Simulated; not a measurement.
## SnI2 (model structure): convergence and level of theory in optics

Aim: to see which settings the spectrum of SnI2 (model structure) depends on, and what each costs. The cell was made here by substitution or stacking, whether or not such a phase is known.

Main program and level: unnamed code; DFT, PBE, plane-wave PAW, default files, scalar-relativistic, independent-particle optical response without local fields.

This is a report of a sequence of runs, with most program output left out.

## 1. Set-up

The cell holds 3 atoms: 2 I and 1 Sn. Cell: a = 4.307 Å, b = 4.307 Å, c = 30.882 Å, α = 90.0°, β = 90.0°, γ = 120.0°. All Ge replaced by Sn in a single layer of GeI2. Vacuum lies along c. The height across the vacuum is the one that the program set for its solve, not the one typed.

## 2. Relaxation

Spectra hang on bond lengths, so the cell is first brought to its minimum.

This step: DFT, PBE, plane-wave PAW, default files, scalar-relativistic, relaxation.

File input.yaml:

```yaml
crystal:
  lattice:
    - [4.30744472, 0.0, 0.0]
    - [-2.15372236, 3.73035656, 0.0]
    - [0.0, 0.0, 19.395]
  atoms:
    - { symbol: I, position: [0.0, 0.0, 0.59128295] }
    - { symbol: I, position: [0.66666667, 0.33333333, 0.40871705] }
    - { symbol: Sn, position: [0.33333333, 0.66666667, 0.5] }
  periodic: [true, true, false]
kpoints:
  mp_grid: { grid: [7, 7, 1] }
scf:
  occupations: { method: fermi_dirac, width: 0.05 }
hamiltonian:
  xc: pbe
  pseudopotentials: { kind: paw }
output:
  forces: true
  stress: true
relax:
  f_tol: 0.02
  max_steps: 50
  cell: {}
```

The run is started by

```console
> dft run input.yaml --threads 4 --pin off --max-ram 8192MiB --backend cpu --events-out ev --progress --plain --runs-dir out
```

The job ended after 9.2 s (4 threads of Intel Xeon Platinum 8488C (Sapphire Rapids), shared host; peak memory 0.95 GiB).

With the open boundary the program solves in a cell lengthened to 30.9 Å along the normal; volumes below are of that cell.

Step by step:

```tsv
step	energy less that of the first step (eV)	largest force component (eV/Å)	volume (Å³)
1	0.0000	0.9497	496.22
2	-0.2325	0.0293	509.61
3	-0.2604	0.0253	525.02
4	-0.2842	0.0077	556.14
5	-0.2845	0.0018	560.26
6*	-0.2861	0.0023	560.26
```

Relaxation steps marked * repeat the geometry before them on a plane-wave basis chosen anew for their cell, so energy and pressure can jump there.

Forces are held to the 12 operations that the run works with; a distortion that breaks them can't arise in this run.

```tsv
cell as run	before	after	change
a (Å)	4.307	4.577	+6.3 %
b (Å)	4.307	4.577	+6.3 %
```

The atoms that moved most (Å, along periodic axes as changes of fractional coordinates times the final cell, across vacuum about the mean position):

```tsv
atom	dx	dy	dz	length
I2	0.000	0.000	-0.075	0.075
I1	0.000	0.000	0.075	0.075
```

The relaxed structure:

```
I Sn
1.0
     4.57696    0.00000    0.00000
    -2.28848    3.96377    0.00000
     0.00000    0.00000   30.88173
I Sn
2 1
Direct
  0.00000 0.00000 0.37376
  0.66667 0.33333 0.25428
  0.33333 0.66667 0.31402
```

The relaxation ends with a largest force component of 0.0023 eV/Å.

## 3. Spectrum

With the density converged, the vertical transitions are summed over the zone.

This step: DFT, PBE, plane-wave PAW, default files, scalar-relativistic, independent-particle optical response without local fields.

File input.yaml:

```yaml
crystal:
  lattice:
    - [4.5769642946, 0.0, 0.0]
    - [-2.2884821473, 3.9637673513, 0.0]
    - [0.0, 0.0, 18.69]
  atoms:
    - { symbol: I, position: [0.0, 0.0, 0.5987125386] }
    - { symbol: I, position: [0.6666666667, 0.3333333333, 0.4012874614] }
    - { symbol: Sn, position: [0.3333333333, 0.6666666667, 0.5] }
kpoints:
  mp_grid: { grid: [7, 7, 1] }
scf:
  occupations: { method: fixed }
hamiltonian:
  xc: pbe
  pseudopotentials: { kind: paw }
output:
  optics:
    e_range: [0, 10]
    de: 0.05
    sigma: 0.15
    nscf_kmesh: { grid: [12, 12, 1] }
    bands: { spectra_wanted_up_to: 10 }
```

Run time: 19 s. Hardware: 4 threads; peak memory 1.1 GiB; 70 s of CPU time.

Read-outs, printed or worked out from the files:

* static polarisability along x: 3.747 Å
* onset (0.5 % absorbance, or the direct gap if higher): 2.439 eV
* strongest absorbance peak: 3.903 eV
* peak absorbance: 21.16 %
* least direct gap on the mesh: 2.438 eV
* bands summed: 58
* spectra valid up to: 14.22 eV
* program's estimate of the k-sum error in Im epsilon: 0.09 %
* electrons in the f-sum: 19.34

The absorbance of the free sheet, E ∥ x or y has structure finer than the step of the table below, so its rows give means over 0.25 eV, whole bins alone (the curve runs from 0 to 10 eV). Peaks (eV: height): 3.900: 21.2, 4.650: 14.6, 7.400: 14.0, 9.600: 9.65.

The absorbance of the free sheet, E ∥ x or y by photon energy; means over each step:

photon energy (eV), absorbance of the free sheet, E ∥ x or y (%) and a bar:
```
     2.00        0.0 
     2.25        0.0 
     2.50        1.0 ##
     2.75        3.3 #####
     3.00        9.8 ###############
     3.25       15.2 #######################
     3.50       17.5 ##########################
     3.75       19.8 ##############################
     4.00       19.3 #############################
     4.25       12.8 ###################
     4.50       12.7 ###################
     4.75       13.7 #####################
     5.00       11.6 #################
     5.25        5.8 #########
     5.50        1.6 ##
     5.75        3.3 #####
     6.00        4.5 #######
     6.25        3.2 #####
     6.50        2.9 ####
     6.75        3.5 #####
     7.00        5.0 ########
     7.25        9.8 ###############
     7.50       13.0 ####################
     7.75       11.1 #################
     8.00        9.9 ###############
     8.25        8.4 #############
     8.50        7.9 ############
     8.75        7.1 ###########
     9.00        7.7 ############
     9.25        8.4 #############
     9.50        9.3 ##############
     9.75        8.7 #############
```

## 4. Functional LDA

The cell stays as it is, so only the potential changes with the functional.

This step: DFT, LDA, plane-wave PAW, default files, scalar-relativistic, independent-particle optical response without local fields.

Edit input.yaml of step 3 so:

```diff
@@ -14,3 +14,3 @@
 hamiltonian:
-  xc: pbe
+  xc: lda
   pseudopotentials: { kind: paw }
```

Wall time 18 s (4 threads); peak memory 1.3 GiB.

Numbers from this step:

* static polarisability along x: 3.939 Å
* onset (0.5 % absorbance, or the direct gap if higher): 2.350 eV
* strongest absorbance peak: 3.750 eV
* peak absorbance: 22.02 %
* least direct gap on the mesh: 2.334 eV
* spectra valid up to: 14.34 eV
* electrons in the f-sum: 19.37

The absorbance of the free sheet has structure finer than the step of the table below, so its rows give means over 0.25 eV, whole bins alone (the curve runs from 0 to 10 eV). Peaks (eV: height): base run 3.900: 21.2, 4.650: 14.6, 7.400: 14.0, 9.600: 9.65; functional LDA 3.750: 22.0, 4.550: 14.2, 5.850: 5.80, 7.350: 15.0, 9.500: 9.41.

The runs together. Table of absorbance of the free sheet by photon energy; means over each step:

```tsv
photon energy (eV)	base run (%)	functional LDA (%)
2.00	5.6e-5	0.00117
2.25	0.0443	0.200
2.50	1.04	1.71
2.75	3.32	4.97
3.00	9.78	12.4
3.25	15.2	16.4
3.50	17.5	19.1
3.75	19.8	21.4
4.00	19.3	16.5
4.25	12.8	11.8
4.50	12.7	13.5
4.75	13.7	12.4
5.00	11.6	9.81
5.25	5.77	3.34
5.50	1.59	1.27
5.75	3.33	4.09
6.00	4.50	4.54
6.25	3.18	2.91
6.50	2.89	3.08
6.75	3.51	3.89
7.00	4.98	5.66
7.25	9.78	12.6
7.50	13.0	12.6
7.75	11.1	10.8
8.00	9.90	8.74
8.25	8.38	7.83
8.50	7.93	7.35
8.75	7.06	6.86
9.00	7.73	7.90
9.25	8.41	8.63
9.50	9.34	9.25
9.75	8.74	7.87
```

The static polarisability goes from 3.75 to 3.94 Å, the least direct gap goes from 2.44 to 2.33 eV, the onset goes from 2.44 to 2.35 eV and the strongest peak goes from 3.90 to 3.75 eV, at about the same cost.

## 5. Summary of results

```
static polarisability along x                         : 3.75 Å
onset (0.5 % absorbance, or the direct gap if higher) : 2.44 eV
strongest absorbance peak                             : 3.90 eV
peak absorbance                                       : 21.2 %
```

In words: The static polarisability moves in “functional LDA” (+5 %). In the base run the highest peak of the absorbance is 21.2 % of normally incident light, at 3.90 eV (E ∥ x, up to 10 eV). Excitons and phonon-assisted transitions are missing, and so are local fields; PBE gaps are as a rule too small, which pulls the onset down and the polarisability up. In the base run ε includes the program's bounded estimate of what the bands above those summed add. Spin-orbit coupling is left out although heavy atoms are present. In the base run the cell is 18.7 Å high, and the in-plane polarisability is (ε − 1) times that height over 4π; a run in another cell uses its own height.

[Logs are printed without paths, hosts, clocks, repeated set-up lines and the standing remarks that a program may print on its own settings, such as how far it seeks lower states.]

[Hosts, paths, dates, database ids (printed as entryN), source tags and the programs' standing remarks are cut or masked in the printed files.]
